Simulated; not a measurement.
# Collinear magnetic orders of LaNiO3, part 2 of 2

Wanted: the moments of LaNiO3 and the energy of each order that was tried.

Plane-wave spin-polarised DFT; first run at LDA with U = 6 eV on Ni d; each input names its own settings.

So far, largest site moment (μB): step 2 (start 1: ferro +) 1.20; step 3 (run 2 (antiferro q=(1/2,1/2,1/2) +−)) 0.870.

## (4) Order 3, typed as antiferro q=(0,1/2,1/2) +−

Level of this step: LDA with U = 6 eV on Ni d; plane-wave spin-polarised DFT, collinear, default PAW files, self-consistent single point.

The density is converged from the given moments; the state reached depends on that start.

To compare like with like, the orbital state of the lowest run so far is carried over.

The cell is doubled to 10 atoms to hold this order.

This run holds the same structure in another cell (a 7.714 → 3.857 Å, b 5.455 → 7.714 Å, α 60.0 → 45.0°, β 45.0 → 90.0°, γ 45.0 → 90.0°).

Contents of input.yaml:

```yaml
crystal:
  lattice:
    - [3.856999, 0.0, 0.0]
    - [0.0, 7.713998, 0.0]
    - [0.0, 3.856999, 3.856999]
  atoms:
    - { symbol: La, position: [0.5, 0.0, 0.5] }
    - { symbol: La, position: [0.5, 0.5, 0.5] }
    - { symbol: Ni, position: [0.0, 0.0, 0.0], spin: 2.0 }
    - { symbol: Ni, position: [0.0, 0.5, 0.0], spin: -2.0 }
    - { symbol: O, position: [0.5, 0.0, 0.0] }
    - { symbol: O, position: [0.5, 0.5, 0.0] }
    - { symbol: O, position: [0.0, 0.25, 0.0] }
    - { symbol: O, position: [0.0, 0.75, 0.0] }
    - { symbol: O, position: [0.0, 0.75, 0.5] }
    - { symbol: O, position: [0.0, 0.25, 0.5] }
magnetization:
  spin_polarized: true
kpoints:
  mp_grid: { grid: [6, 3, 6] }
hamiltonian:
  xc: lda
  hubbard:
    occupation_matrices:
      a1_more:
        matrix:
          - [0.8804, 0.0, 0.0, 0.0, 0.0]
          - [0.0, 0.9962, 0.0, 0.0, 0.0]
          - [0.0, 0.0, 0.9962, 0.0, 0.0]
          - [0.0, 0.0, 0.0, 0.8804, 0.0]
          - [0.0, 0.0, 0.0, 0.0, 0.9962]
      a1_less:
        matrix:
          - [0.2805, 0.0, 0.0, 0.0, 0.0]
          - [0.0, 0.9948, 0.0, 0.0, 0.0]
          - [0.0, 0.0, 0.9948, 0.0, 0.0]
          - [0.0, 0.0, 0.0, 0.2805, 0.0]
          - [0.0, 0.0, 0.0, 0.0, 0.9948]
    sites:
      - { site: 2, l: d, u_eff: 6.0, starting_ns: [{ spin: up, occupation_matrix: a1_more }, { spin: down, occupation_matrix: a1_less }] }
      - { site: 3, l: d, u_eff: 6.0, starting_ns: [{ spin: up, occupation_matrix: a1_less }, { spin: down, occupation_matrix: a1_more }] }
    projectors: ortho-atomic
scf:
  occupations: { method: fermi_dirac, width: 0.1 }
  lower_state_search: "off"
checkpoint:
  write: ground.run
  compress: false
  write_wavefunctions: false
  write_every: 100000
```

Launch:

```console
> dft run input.yaml --threads 4 --pin off --max-ram 8192MiB --backend cpu --events-out ev --progress --plain --runs-dir out
```

Numbers of over 12 decimals in the logs are rounded to 6 here.

The program printed:

```text
[...]
Crystal: 10 atoms, lattice volume = 114.757 Å³
Basis set: ecut = 420 eV, 2273 PW (Γ)
Bands: 59, of which v1, the nominal top of the filled ones, is band 47 counted from 1 (46 counted from 0)
Symmetry: 16 space group operations
[...]
k-points: 24 of 108
[...]
Starting moments: Σ|m| = 4 μB on 2 of 10 sites
[...]
Free energy (F): -27032.263062 eV
[...]
Internal energy: -27032.187728 eV  (E = F + TS)
E sigma→0 (E₀):  -27032.225395 eV
Entropy (-TS):   -0.075335 eV (-7.533 meV/atom)
Fermi energy:    12.077080 eV
[...]
--- Specified on-site occupations, and those of the state reported ---
  electrons in the specified blocks: 16.5896 specified, 16.7179 found
[...]
Occupation matrices written to <dir>
[key lines of the parts left out:]
SCF converged after 15 iterations
Magnetization: 0.0000 μB (47.0000 up, 47.0000 down)
```

It took 1.8 s on 4 threads of AMD EPYC 9R45 (Zen 5), shared host; peak memory 0.79 GiB.

Site moment by atom:

| atom | site moment (μB) |
| --- | --- |
| La1 | 0.00 |
| La2 | 0.00 |
| Ni3 | 1.02 |
| Ni4 | -1.02 |
| O5 | -0.05 |
| O6 | 0.05 |
| O7 | 0.00 |
| O8 | 0.00 |
| O9 | 0.00 |
| O10 | 0.00 |

The run ends antiferromagnetic, with moments up to 1.02 μB, 39.2 meV an atom above the first run in free energy.

## (5) Run 4 (antiferro q=(0,0,1/2) +−)

The density is converged from the given moments; the state reached depends on that start.

The shells start from the occupation matrices of the lowest run so far, in the hope that the orders share one orbital state.

The cell is doubled to 10 atoms to hold this order.

This run holds the same structure in another cell (b 7.714 → 3.857 Å, c 5.455 → 7.714 Å, α 45.0 → 90.0°).

input.yaml, the sections that differ from step 4:

```yaml
crystal:
  lattice:
    - [3.856999, 0.0, 0.0]
    - [0.0, 3.856999, 0.0]
    - [0.0, 0.0, 7.713998]
  atoms:
    - { symbol: La, position: [0.5, 0.5, 0.25] }
    - { symbol: La, position: [0.5, 0.5, 0.75] }
    - { symbol: Ni, position: [0.0, 0.0, 0.0], spin: 2.0 }
    - { symbol: Ni, position: [0.0, 0.0, 0.5], spin: -2.0 }
    - { symbol: O, position: [0.5, 0.0, 0.0] }
    - { symbol: O, position: [0.5, 0.0, 0.5] }
    - { symbol: O, position: [0.0, 0.5, 0.0] }
    - { symbol: O, position: [0.0, 0.5, 0.5] }
    - { symbol: O, position: [0.0, 0.0, 0.25] }
    - { symbol: O, position: [0.0, 0.0, 0.75] }
kpoints:
  mp_grid: { grid: [6, 6, 3] }
# magnetization, hamiltonian, scf, checkpoint: as in step 4
```

The program printed:

```text
[...]
Crystal: 10 atoms, lattice volume = 114.757 Å³
Basis set: ecut = 420 eV, 2281 PW (Γ)
Bands: 59, of which v1, the nominal top of the filled ones, is band 47 counted from 1 (46 counted from 0)
Symmetry: 16 space group operations
[...]
k-points: 20 of 108
[...]
Starting moments: Σ|m| = 4 μB on 2 of 10 sites
[...]
Free energy (F): -27032.457083 eV
[...]
Internal energy: -27032.400100 eV  (E = F + TS)
E sigma→0 (E₀):  -27032.428592 eV
Entropy (-TS):   -0.056984 eV (-5.698 meV/atom)
Fermi energy:    12.095237 eV
[...]
--- Specified on-site occupations, and those of the state reported ---
  electrons in the specified blocks: 16.5896 specified, 16.6533 found
[...]
Occupation matrices written to <dir>
[key lines of the parts left out:]
SCF converged after 22 iterations
Magnetization: 0.0000 μB (47.0000 up, 47.0000 down)
```

Elapsed: 1.8 s, on 4 threads; peak memory 0.71 GiB; 6.6 s of CPU time.

The run ends antiferromagnetic, with moments up to 1.10 μB, 19.8 meV an atom above the first run in free energy.

## (6) Energies of the orders

Lowest of the starts tried; no proof of the ground state. Ranking, by row:

| typed order | final state | order kept | energy over the lowest (meV an atom) | energy (meV a magnetic atom) | largest moment (μB) | net moment (μB a cell) | atoms |
| --- | --- | --- | --- | --- | --- | --- | --- |
| ferro + | ferromagnetic | yes | 0 | 0 | 1.199 | 1.002 | 5 |
| antiferro q=(0,0,1/2) +- | antiferromagnetic | yes | 19.8 | 98.99 | 1.104 | 0 | 10 |
| antiferro q=(0,1/2,1/2) +- | antiferromagnetic | yes | 39.2 | 196 | 1.019 | 0 | 10 |
| antiferro q=(1/2,1/2,1/2) +- | antiferromagnetic | yes | 61.83 | 309.1 | 0.87 | 0 | 10 |

## (7) Do the couplings give these energies?

Couplings from a run on the lowest state (constrained moments), the nearest shells, then any above a tenth of the largest J:

| pair | distance (Å) | mean J (meV) | range within the shell (meV) |
| --- | --- | --- | --- |
| Ni–Ni | 3.86 | 29.4 | 0 |
| Ni–Ni | 5.45 | -2.55 | 0 |
| Ni–Ni | 6.68 | 0.325 | 0 |
| Ni–Ni | 7.71 | 1.64 | 0 |
| Ni–Ni | 8.62 | -0.189 | 0 |
| Ni–Ni | 9.45 | 0.0238 | 0 |

With E = −Σ J e·e over ordered pairs, summed pair by pair out to 10.91 Å, the orders cost (meV a magnetic atom):

| typed order | self-consistent | from the couplings |
| --- | --- | --- |
| ferro + | 0.0 | 0.0 |
| antiferro q=(0,0,1/2) +- | 99.0 | 79.6 |
| antiferro q=(0,1/2,1/2) +- | 196.0 | 189.0 |
| antiferro q=(1/2,1/2,1/2) +- | 309.1 | 348.8 |

## (8) What came out

| Quantity | Value |
| --- | --- |
| lowest state found | ferromagnetic (typed ferro +) |
| largest site moment in that state | 1.20 μB |
| net moment a cell in that state | 1 μB |
| next state | antiferromagnetic, 99.0 meV a magnetic atom higher |

What this shows: Of the runs that finished, the ferromagnetic state from the start «ferro +» lies lowest, with moments up to 1.20 μB, 99 meV a magnetic atom below the next, an antiferromagnetic state. The couplings rank the orders as the self-consistent runs do; the largest miss is 39.7 meV, on an order at 309 meV.

Caveats: Only free energies at a smearing of 0.1 eV are compared; with states at the Fermi level the differences shift at zero width. Only 4 distinct collinear end states were compared; further patterns, canted and longer-period orders are not in the ranking. The cell is a computed entry of a database, at its computed volume; whether it is the phase that this substance takes at low temperature was not checked, so the results belong to this structure alone. This state has no gap, for one spin at least. Whether the real crystal is a metal was not checked: correlation or a distortion that this level or cell lacks can open a gap in such compounds, and a U can create order in a metal.

[Logs and program files are shortened in this print: banners, set-up blocks, solver, clock and traceback lines can be left out without a mark of their own.]

[Logs are printed without paths, hosts, clocks, repeated set-up lines and the standing remarks that a program may print on its own settings, such as how far it seeks lower states.]

[Hosts, paths, dates, database ids (printed as entryN), source tags and the programs' standing remarks are cut or masked in the printed files.]

[Where a cell is said to come from a database of computed structures, the database is the Materials Project.]
